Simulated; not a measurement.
# F_i (void) in AlN (F-43m), charge −1, part 2 of 2

Wanted: the geometry of F_i (void) at charge −1 in AlN (F-43m), and the states that it brings. We take a cell of 54 host atoms with 1 F put in.

Plane-wave PAW DFT, r2SCAN; relaxation and single points of a defect supercell at fixed charge in a uniform background.

So far: The structure; Relaxation, r2SCAN.

## Step 3: Single point

Level of this step: plane-wave PAW DFT, r2SCAN; single point of a charged defect supercell on the structure relaxed with r2SCAN; PAW set soft_1.

The relaxed structure is kept and the sampling changed to a 2×2×2 shifted mesh. This run also reports how far each state near the gap is spread.

The sampling is now a 2×2×2 shifted mesh.

Input file qm1.point/input.yaml:

```yaml
crystal:
  checkpoint: "../qm1.relax.run"
  host: checkpoint
total_charge: -1
basis:
  ecutwfc: 500
  xc_grid: 2
hamiltonian:
  xc: r2scan
  pseudopotentials: { kind: paw, paw: { folder: soft_1 } }
kpoints:
  mp_grid: { grid: [2, 2, 2], shift: [0.5, 0.5, 0.5] }
scf:
  occupations: { method: fermi_dirac, width: 0.01 }
  max_iter: 80
output:
  forces: true
  eigenvalues: true
  charged_corrections:
    epsilon: 4.64
    static_epsilon: 8.51
    defect_position: [0.166667, 0.833333, 0.833333]
  eigenstates: { localisation: true }
  populations: true
  band_densities: [{ bands: [v1, v1] }, { bands: [c1, c1] }]
  write_density: true
  write_potential: true
  volumetric_format: npy
checkpoint:
  read: "../qm1.relax.run"
  write: "../qm1.point.run"
  compress: false
  write_wavefunctions: false
  write_every: 100000
```

Command:

```sh
$ dft run input.yaml --threads 4 --pin off --max-ram 7536MiB --backend cpu --events-out ev --progress --plain --runs-dir out
```

Numbers of over 12 decimals in the logs are rounded to 6 here.

What it wrote:

```text
[...]
crystal.checkpoint: the structure is that of <dir>, a `relax` run, at its step 16: its result, under r2scan at a charge of -1 e; 55 atoms read, 0 with a starting moment; crystal.structure_sha256 for this input is
[...]
Crystal: 55 atoms, lattice volume = 563.102 Å³
Basis set: ecut = 500 eV, 14331 PW (Γ), exchange–correlation on 144×144×144 points (8 copies of the dense FFT grid, shifted against one another)
Bands: 167, of which v1, the nominal top of the filled ones, is band 112 counted from 1 (111 counted from 0)
Symmetry: 1 space group operations
[...]
k-points: 4 of 8 (time reversal used)
[...]
SCF iter   7: F=-25866.539336 eV  HF=-25866.539336 eV  |F-HF|=1.31e-9  |Δ(HF+E_count)|=   4.83e-8  Δρ=9.57e-7  dr2=3.68e-9  dr2_τ=2.77e-10  ethr=4.46e-11  ⟨swp⟩=17.2  Hψ=4352  notcnv=0
SCF 1 converged in 7 iterations: F = -25866.539336 eV  dr2 = 3.68e-9
[...]
SCF converged after 7 iterations
Free energy (F): -25866.539336 eV
[...]
Internal energy: -25866.539336 eV  (E = F + TS)
E sigma→0 (E₀):  -25866.539336 eV
Fermi energy:    9.124903 eV
[...]
--- Forces (eV/Å), atoms counted from 1 ---
  atom   1  Al     0.03918816     0.03018322     0.05770649
  atom   2  N     -0.03349852    -0.03820883    -0.04609435
  [... 3 atoms left out ...]
  atom   6  N     -0.03644802    -0.04129460    -0.03769779
  [... 6 atoms left out ...]
  atom  13  Al     0.00867670     0.04574382     0.03782222
  atom  14  N     -0.03834688    -0.02580521    -0.02188262
  [... 3 atoms left out ...]
  atom  18  N     -0.04242615    -0.04663539    -0.04395395
  [... 4 atoms left out ...]
  atom  23  Al     0.05836179     0.03034193     0.03704792
  [... 7 atoms left out ...]
  atom  31  Al     0.01583380     0.02358780     0.01587522
  [... 3 atoms left out ...]
  atom  35  Al     0.03884913     0.04639452     0.00782144
  atom  36  N     -0.02100122    -0.02499732    -0.04063024
  [... 18 atoms left out ...]
  atom  55  F      0.00745955     0.00470457     0.00756059
  max |Σ_I F_I| component: 4.85e-2 eV/Å
--- Charged-cell corrections in eV (Makov–Payne, q = -1.000 e, ε = 4.640 of the electrons, 8.510 with the ions) ---
[...]
E_corr1          = +0.542727  (monopole, q²α_M/2εL)
  F Makov-Payne    = n/a  (the rows are of the electrons' constant alone; dft place-levels tells what screens the charge)
[...]
--- Band table (eV) ---
[...]
[... further k-points left out ...]
--- Löwdin populations: 55 sites ---
  site symbol       q [e]
     0     Al      1.9013
     1      N      6.0605
  [... 3 atoms left out ...]
     5      N      6.0527
  [... 6 atoms left out ...]
    12     Al      1.8653
    13      N      6.0698
  [... 3 atoms left out ...]
    17      N      6.0696
  [... 4 atoms left out ...]
    22     Al      1.9013
  [... 7 atoms left out ...]
    30     Al      1.8649
  [... 3 atoms left out ...]
    34     Al      1.8653
    35      N      6.0698
  [... 18 atoms left out ...]
    54      F      7.4431
  spilling = 0.008078 (of n_electrons = 224.000000)
--- Band densities, each state counted as filled ---
  window                                       electrons  max residual (eV)  cut levels
  bands: [v1, v1]                               2.000000             2.0e-9           1
  bands: [c1, c1]                               2.000000             1.5e-4           1
```

Wall time 58 s (4 threads of Arm Neoverse V1, shared host); peak memory 2.5 GiB; 3.7 min of CPU time.

Under r2SCAN at a 2×2×2 shifted mesh the largest force component on this structure is 0.06 eV/Å.

States next to the filling edge at the first k-point, on the run's own zero (eigenstates.tsv). The participation number counts the atoms that a state is spread over, of 55; bands count from 0.

| spin | band | energy (eV) | occupation | participation | largest share on | share |
| --- | --- | --- | --- | --- | --- | --- |
| both | 106 | 6.551 | 2.00 | 25.9 | N20 | 0.09 |
| both | 107 | 6.587 | 2.00 | 16.4 | N26 | 0.10 |
| both | 108 | 6.637 | 2.00 | 29.7 | N14 | 0.06 |
| both | 109 | 6.637 | 2.00 | 29.6 | N26 | 0.07 |
| both | 110 | 6.963 | 2.00 | 19.3 | N14 | 0.11 |
| both | 111 | 6.964 | 2.00 | 19.3 | N26 | 0.11 |
| both | 112 | 11.994 | 0.00 | 49.9 | Al51 | 0.03 |
| both | 113 | 11.994 | 0.00 | 49.1 | Al37 | 0.03 |
| both | 114 | 11.994 | 0.00 | 47.7 | Al21 | 0.03 |
| both | 115 | 12.258 | 0.00 | 52.4 | N40 | 0.03 |
| both | 116 | 12.768 | 0.00 | 50.8 | Al19 | 0.03 |

Under r2SCAN at the first k-point of a 2×2×2 shifted mesh, the highest filled state is spread over 19 of 55 atoms, and the lowest empty one, 5.03 eV above it, is spread over 50 of 55 atoms.

Valence electrons by atom (Löwdin), nearest atoms first, with the excess over far atoms of the same element, which can also hold differences between inequivalent host sites (the log counts sites from 0):

| atom | distance from the centre (Å) | electrons | excess |
| --- | --- | --- | --- |
| F55 | 1.86 | 7.443 | - |
| N6 | 1.93 | 6.053 | -0.004 |
| N14 | 1.94 | 6.070 | 0.013 |
| N18 | 1.95 | 6.070 | 0.013 |
| N36 | 1.96 | 6.070 | 0.013 |
| Al31 | 2.14 | 1.865 | -0.033 |
| Al13 | 2.15 | 1.865 | -0.033 |
| Al35 | 2.16 | 1.865 | -0.033 |

Smooth density of the highest filled band in the ac plane at fractional y = 0.833, through the centre.

Values in units of 1e-2 Å⁻³, 13 rows by 16 columns, each cell a mean:
```
0.1 0.4 0.4 0.2 0.0 0.0 0.2 0.3 0.1 0.0 0.0 0.1 0.3 0.1 0.0 0.0
0.1 0.1 0.1 0.0 0.1 0.2 0.0 0.0 0.0 0.0 0.0 0.0 0.0 0.0 0.0 0.1
0.9 0.1 0.1 0.1 0.3 0.7 0.4 0.2 0.0 0.1 0.3 0.2 0.1 0.0 0.2 1.0
7.2 2.6 0.2 0.1 0.1 0.8 4.1 4.0 0.8 0.1 0.4 0.6 0.4 0.1 0.2 2.1
3.0 3.4 0.7 0.1 0.0 0.1 1.8 4.2 1.9 0.3 0.1 0.2 0.3 0.2 0.1 0.6
0.2 0.4 0.2 0.0 0.0 0.0 0.1 0.4 0.4 0.1 0.0 0.0 0.0 0.0 0.0 0.1
0.2 0.1 0.0 0.0 0.1 0.2 0.1 0.0 0.0 0.1 0.4 0.3 0.0 0.0 0.0 0.1
0.5 0.3 0.0 0.0 0.1 0.8 0.9 0.2 0.0 0.1 0.4 0.6 0.2 0.1 0.0 0.1
0.3 0.6 0.2 0.0 0.0 0.3 0.7 0.5 0.1 0.0 0.0 0.2 0.7 0.3 0.0 0.1
0.1 0.1 0.1 0.0 0.0 0.0 0.1 0.1 0.1 0.0 0.0 0.0 0.2 0.1 0.1 0.3
1.9 0.3 0.0 0.0 0.1 0.2 0.0 0.0 0.0 0.0 0.1 0.1 0.0 0.0 0.3 1.7
6.8 2.1 0.1 0.0 0.2 0.8 0.5 0.1 0.0 0.1 0.4 0.7 0.2 0.0 0.2 2.1
1.6 1.6 0.4 0.1 0.1 0.5 1.3 0.5 0.1 0.0 0.2 1.0 0.8 0.1 0.0 0.2
```
Columns run along a (9.3 Å), rows up along c (9.3 Å).

Smooth density of the lowest empty band in the ac plane at fractional y = 0.833, through the centre.

Ten steps, logarithmic in the rise over the least value, from '0' (0.01 × 1e-2 Å⁻³) to '9' (1.31 × 1e-2 Å⁻³), each cell a mean:
```
76246899876467999875468898
87425789986447899986357899
87523678886425789986435788
76520357776412578886412567
65310124565310246665300245
65324443256510234555432114
67546676556641456666665422
36667888766642567766677663
32456899875423577775567776
63135789986312578875356787
75203678886412467775325677
76300357876410256775302467
76412235676312235665201246
66545554566434554566444445
66567776566656777656666666
76568898766667898865677777
76457999975457999975467787
65436899986336899986346777
54324689986414689986423556
32101467876401467876400233
44201235665300135665211112
67544444466534444565444444
66666676667666776666666666
65457888876667888765678887
```
Columns run along a (9.3 Å), rows up along c (9.3 Å).

Electrostatic potential energy in the ac plane at fractional y = 0.833, through the centre. With pseudopotentials it is smooth inside the atoms' cores, unlike the true potential.

Values in eV, 13 rows by 16 columns, each cell a mean:
```
 9 10 10  9  7  9 10 10 10  7  7 10 10 10  8  7
 9 11 12 11  9  9 11 12 11 10  8 10 12 12 11  9
 5  9 12 12 11  7  6 11 12 11  8  6 11 12 12 10
-7 -5  9 10 10  4 -9  2 11 10  8 -6  1 10 11  9
 8  4  9  9  7  9  5  6 10  8  8  8  7  9  8  8
 9 11 12 11  8  8 11 12 11  9  8 10 11 11  9  8
 9 11 12 12 11  9 10 12 12 11  9  9 11 12 11 10
-3 -1 10 11 11  2 -4  8 11 11  7 -5  4 11 11 10
 7  1  8  9  8  8  1  6  9  8  9  4  3  9  8  8
 9 11 11  9  7  8 10 11 10  8  7 10 11 11  9  7
10 11 12 12 10  9 10 12 12 11  9 10 12 12 12 10
-5  2 11 12 11  4  2 10 12 11  7  0  8 12 12  9
 1 -5  8 10  9  6 -5  5 10  9  9 -2  0 10  9 10
```
Columns run along a (9.3 Å; values clipped at the 3rd and 97th percentile), rows up along c (9.3 Å).

From the caveats of place-levels on the r2SCAN run of this state at a 2×2×2 shifted mesh, each cut to its opening words:

- charge −1: it parts from the run at its places by a charge that spreads by about 2.2 Å along one vector (1.3 Å or more is wide), by its potential at epsilon 4.64, taken [...]

## Step 4: Results

* charge: −1
* total moment: none, the run has no spin polarisation
* energy gained in the first finished relaxation of this state as set up: 9.15 eV, from the start as set up
* largest displacement from the places given at the start: 1.86 Å
* neighbours of F55: Al 1.86, Al 1.87, Al 1.87, Al 1.87, N 2.30, N 2.30, N 2.30, N 2.30, N 2.30, N 2.30 Å
* highest filled state at the first k-point: spread over 19 of 55 atoms
* lowest empty state at the first k-point: 5.03 eV above it, spread over 50 of 55 atoms

At charge −1 the cell relaxes by 9.15 eV from its start (a figure that depends in part on that start) in its first finished relaxation; after the last one (r2SCAN) atoms stand up to 1.86 Å from the places given at the start; at the first k-point the highest filled state is spread over 19 of 55 atoms and the lowest empty one lies 5.03 eV above it. place-levels (r2SCAN) holds charge −1 at 0 μB, and puts (0/−1) at 0.33 eV above the valence top, with a gap of 3.92 eV. The energy fell by 9.148 eV from the randomly displaced start; against the sites as typed, F55 ends farthest off, by 1.86 Å, once the mean shift is taken out. F55 ends 1.86 Å from where it was put, so the defect's name tells the start alone. Against a neutral run at the same places, place-levels reads the difference in charge as wide (2.21 Å where it is widest against the cell, wide from 1.31 Å); the carrier so read can be that of either run. What this leaves open: r2SCAN makes the gap too small and tends to spread out bound carriers.

[Logs are printed without paths, hosts, clocks, repeated set-up lines and the standing remarks that a program may print on its own settings, such as how far it seeks lower states.]

[Hosts, paths, dates, database ids (printed as entryN), source tags and the programs' standing remarks are cut or masked in the printed files.]

[A defect's name tells the site on which it was built; relaxed atoms can leave that site.]

[For some hosts the program warned that the k-mesh of the response run may be too coarse for force constants and the static dielectric constant; such warnings are not shown here.]
